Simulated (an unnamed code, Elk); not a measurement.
# Optical response of a layer of WSeS (model structure)

A sheet has no bulk dielectric constant, so the results for WSeS (model structure) are given per area. The structure is a model built here, which may or may not match a known phase. The cell is first relaxed with the unnamed code.

Method: DFT, PBE, all-electron APW+lo, Dirac cores, scalar-relativistic bands, independent-particle optical response without local fields, in Elk 11.2.3 (patched build).

This is a report of a sequence of runs, with most program output left out.

## 1. The starting structure

The cell holds 3 atoms: 1 W, 1 Se and 1 S. Cell: a = 3.295 Å, b = 3.295 Å, c = 30.277 Å, α = 90.0°, β = 90.0°, γ = 120.0°. The S of the upper face replaced by Se in a single layer of WS2. Vacuum lies along c. The height across the vacuum is the one that the program set for its solve, not the one typed.

## 2. Relaxation

Spectra hang on bond lengths, so the cell is first brought to its minimum.

This step: DFT, PBE, plane-wave PAW, default files, scalar-relativistic, relaxation (unnamed code).

input.yaml reads:

```yaml
crystal:
  lattice:
    - [3.2954032283, -2.9e-09, 0.0]
    - [-1.6477016117, 2.8539029129, 0.0]
    - [0.0, 0.0, 19.125]
  atoms:
    - { symbol: W, position: [0.0, 0.0, 0.5] }
    - { symbol: Se, position: [0.3333333333, 0.6666666667, 0.58466425] }
    - { symbol: S, position: [0.3333333333, 0.6666666667, 0.41533575] }
  periodic: [true, true, false]
kpoints:
  mp_grid: { grid: [8, 8, 1] }
scf:
  occupations: { method: fermi_dirac, width: 0.05 }
hamiltonian:
  xc: pbe
output:
  forces: true
  stress: true
relax:
  f_tol: 0.02
  max_steps: 50
  cell: {}
```

Command:

```
$ dft run input.yaml --threads 4 --pin off --max-ram 8192MiB --backend cpu --events-out ev --progress --plain --runs-dir out
```

Wall time 8 s (4 threads of Arm Neoverse V2, shared host); peak memory 0.55 GiB.

With the open boundary the program solves in a cell lengthened to 30.3 Å along the normal; volumes below are of that cell.

Relaxation path:

```tsv
step	energy less that of the first step (eV)	largest force component (eV/Å)	volume (Å³)
1	0.0000	2.4901	284.75
2	-0.0757	1.6489	275.51
3	-0.1256	0.0878	278.00
4	-0.1261	0.0451	277.47
5	-0.1262	0.0048	277.28
6*	-0.1259	0.0047	277.28
```

Relaxation steps marked * repeat the geometry before them on a plane-wave basis chosen anew for their cell, so energy and pressure can jump there.

Forces are held to the 6 operations that the run works with; a distortion that breaks them can't arise in this run.

```tsv
cell as run	before	after	change
a (Å)	3.295	3.252	-1.3 %
b (Å)	3.295	3.252	-1.3 %
```

The atoms that moved most (Å, along periodic axes as changes of fractional coordinates times the final cell, across vacuum about the mean position):

```tsv
atom	dx	dy	dz	length
W1	0.000	0.000	-0.059	0.059
Se2	0.000	0.000	0.035	0.035
S3	0.000	0.000	0.023	0.023
```

Final coordinates:

```cif
data_structure
_symmetry_space_group_name_H-M 'P 1'
_symmetry_Int_Tables_number 1
_cell_length_a 3.2519
_cell_length_b 3.2519
_cell_length_c 30.2768
_cell_angle_alpha 90.000
_cell_angle_beta 90.000
_cell_angle_gamma 120.000
_cell_volume 277.28
loop_
_atom_site_label
_atom_site_type_symbol
_atom_site_fract_x
_atom_site_fract_y
_atom_site_fract_z
_atom_site_occupancy
W1 W 0.00000 0.00000 0.31390 1
Se2 Se 0.33333 0.66667 0.37048 1
S3 S 0.33333 0.66667 0.26312 1
```

The relaxation ends with a largest force component of 0.0047 eV/Å.

## 3. Ground state

First the ground state: is it a metal or has it a gap?

This step: DFT, PBE, all-electron APW+lo, Dirac cores, scalar-relativistic bands, ground state (Elk 11.2.3 (patched build)).

The cell differs from the one that the last finished run ended in (c 30.277 → 19.125 Å).

elk.in reads:

```
tasks
  0
  120

xctype
  20

nempty
  30

lorbcnd
  .true.

rgkmax
  7.0

swidth
  0.0018375

maxscl
  100

epsengy
  1e-05

sppath
  './'

avec
  6.145235707119 -0.000000005264 0.000000000000
  -3.072617849000 5.321930237240 0.000000000000
  0.000000000000 0.000000000000 36.141012133468

atoms
  3
  'W.in'
  1
  1.000000000000 1.000000000000 0.495406683100   0.000 0.000 0.000
  'Se.in'
  1
  0.333333333333 0.666666666667 0.584978625400   0.000 0.000 0.000
  'S.in'
  1
  0.333333333333 0.666666666667 0.415021374600   0.000 0.000 0.000

ngridk
  20 20 1
```

Command:

```
$ OMP_NUM_THREADS=4 elk
```

This step gave:

- total energy: -18996 Ha
- Fermi energy: -0.2736 eV
- DOS at the Fermi level: 4.60e-8 states/eV/cell
- gap on the k-mesh: 1.771 eV
- direct gap on the mesh: 1.771 eV

There is a gap, 1.77 eV on this mesh (points off the mesh can give less), so no carriers' term is needed.

## 4. Independent particles

With the density converged, the vertical transitions are summed over the zone.

This step: DFT, PBE, all-electron APW+lo, Dirac cores, scalar-relativistic bands, independent-particle optical response without local fields (Elk 11.2.3 (patched build)).

Edit elk.in of step 3 so:

```diff
@@ -1,4 +1,7 @@
 tasks
-  0
-  120
+  121
+
+optcomp
+  1 1
+  3 3
 
@@ -17,9 +20,7 @@
 swidth
-  0.0018375
+  0.0036749
 
-maxscl
-  100
-
-epsengy
-  1e-05
+wplot
+  400 100 0
+  0.0 0.55124
```

Command:

```
$ OMP_NUM_THREADS=4 elk
```

Numbers from this step:

| Property | Result |
| --- | --- |
| static polarisability along x | 7.126 Å |
| strongest absorbance peak | 4.057 eV |
| peak absorbance | 19.13 % |

The absorbance of the free sheet, E ∥ x has structure finer than the step of the table below, so its rows give means over 0.5 eV, whole bins alone (the curve runs from 0 to 15.0 eV). Peaks (eV: height): 3.08: 18.0, 4.05: 19.1, 5.25: 17.6, 10.72: 14.0.

Values under the direct gap are tails of Lorentzian lines. Absorbance of the free sheet, E ∥ x against photon energy; means over each step:

```tsv
photon energy (eV)	absorbance of the free sheet, E ∥ x (%)
0.5	0.0253
1.0	0.131
1.5	1.01
2.0	4.38
2.5	10.8
3.0	16.2
3.5	15.1
4.0	17.3
4.5	16.1
5.0	14.4
5.5	16.3
6.0	15.1
6.5	15.8
7.0	14.4
7.5	9.88
8.0	10.6
8.5	9.36
9.0	10.2
9.5	11.5
10.0	12.1
10.5	12.7
11.0	13.0
11.5	11.8
12.0	10.5
12.5	10.4
13.0	9.32
13.5	7.82
14.0	7.67
14.5	7.55
```

The Im polarisability per area, E ∥ x has structure finer than the step of the table below, so its rows give means over 0.5 eV, whole bins alone (the curve runs from 0 to 15.0 eV). Peaks (eV: height): 3.08: 11.3, 4.05: 9.30, 5.25: 6.48.

Values under the direct gap are tails of Lorentzian lines. Im polarisability per area, E ∥ x against photon energy; means over each step:

```tsv
photon energy (eV)	Im polarisability per area, E ∥ x (Å)
0.5	0.0723
1.0	0.198
1.5	1.02
2.0	3.59
2.5	7.68
3.0	10.2
3.5	8.10
4.0	8.32
4.5	6.81
5.0	5.33
5.5	5.62
6.0	4.68
6.5	4.57
7.0	3.81
7.5	2.31
8.0	2.34
8.5	1.93
9.0	1.99
9.5	2.15
10.0	2.17
10.5	2.19
11.0	2.16
11.5	1.84
12.0	1.55
12.5	1.47
13.0	1.25
13.5	0.992
14.0	0.936
14.5	0.891
```

Table of Re polarisability per area, E ∥ x by photon energy:

photon energy (eV), Re polarisability per area, E ∥ x (Å) and a bar from the least value:
```
      0.0        7.1 ###################
      0.5        7.3 ####################
      1.0        7.9 #####################
      1.5        9.6 ########################
      2.0       10.4 ##########################
      2.5       12.2 ##############################
      3.0        6.4 ##################
      3.5        2.8 ##########
      4.0        2.2 #########
      4.5       -0.9 ##
      5.0       -0.2 ####
      5.5       -0.2 ###
      6.0       -1.3 #
      6.5       -1.6 #
      7.0       -1.8 
      7.5       -1.7 
      8.0       -1.2 #
      8.5       -1.5 #
      9.0       -0.5 ###
      9.5       -0.6 ###
     10.0       -0.8 ##
     10.5       -0.8 ##
     11.0       -1.2 #
     11.5       -1.2 #
     12.0       -1.5 #
     12.5       -1.2 #
     13.0       -1.3 #
     13.5       -1.3 #
     14.0       -1.1 #
     14.5       -1.3 #
```

## 5. What came out

| Quantity | Value |
| --- | --- |
| static polarisability along x | 7.13 Å |
| strongest absorbance peak | 4.06 eV |
| peak absorbance | 19.1 % |

What this shows: At this level (PBE, independent particles) the WSeS sheet has a static in-plane polarisability of 7.13 Å and absorbs 4.5 % of green light at normal incidence. In the base run the highest peak of the absorbance is 19.1 % of normally incident light, at 4.06 eV (E ∥ x, up to 15 eV). On the mesh the gap is 1.77 eV and the least direct gap 1.77 eV. Excitons and phonon-assisted transitions are missing, and so are local fields; PBE gaps are as a rule too small, which pulls the onset down and the polarisability up. Spin-orbit coupling is left out although heavy atoms are present. The sum runs over mesh points, so small or evenly spaced maxima can still be ripples of the mesh. In the base run the cell is 19.1 Å high, and the in-plane polarisability is (ε − 1) times that height over 4π; a run in another cell uses its own height. The mesh misses the corner K of the hexagonal zone, so gaps read from it can be too wide where band edges lie there. Besides steps told in other documents, this task had 3 steps that ran out of time; those not told in a step above aren't shown.

[Machine, clock and banner lines and Python warnings are left out of the logs.]

[Logs are printed without paths, hosts, clocks, repeated set-up lines and the standing remarks that a program may print on its own settings, such as how far it seeks lower states.]

[Hosts, paths, dates, database ids (printed as entryN), source tags and the programs' standing remarks are cut or masked in the printed files.]
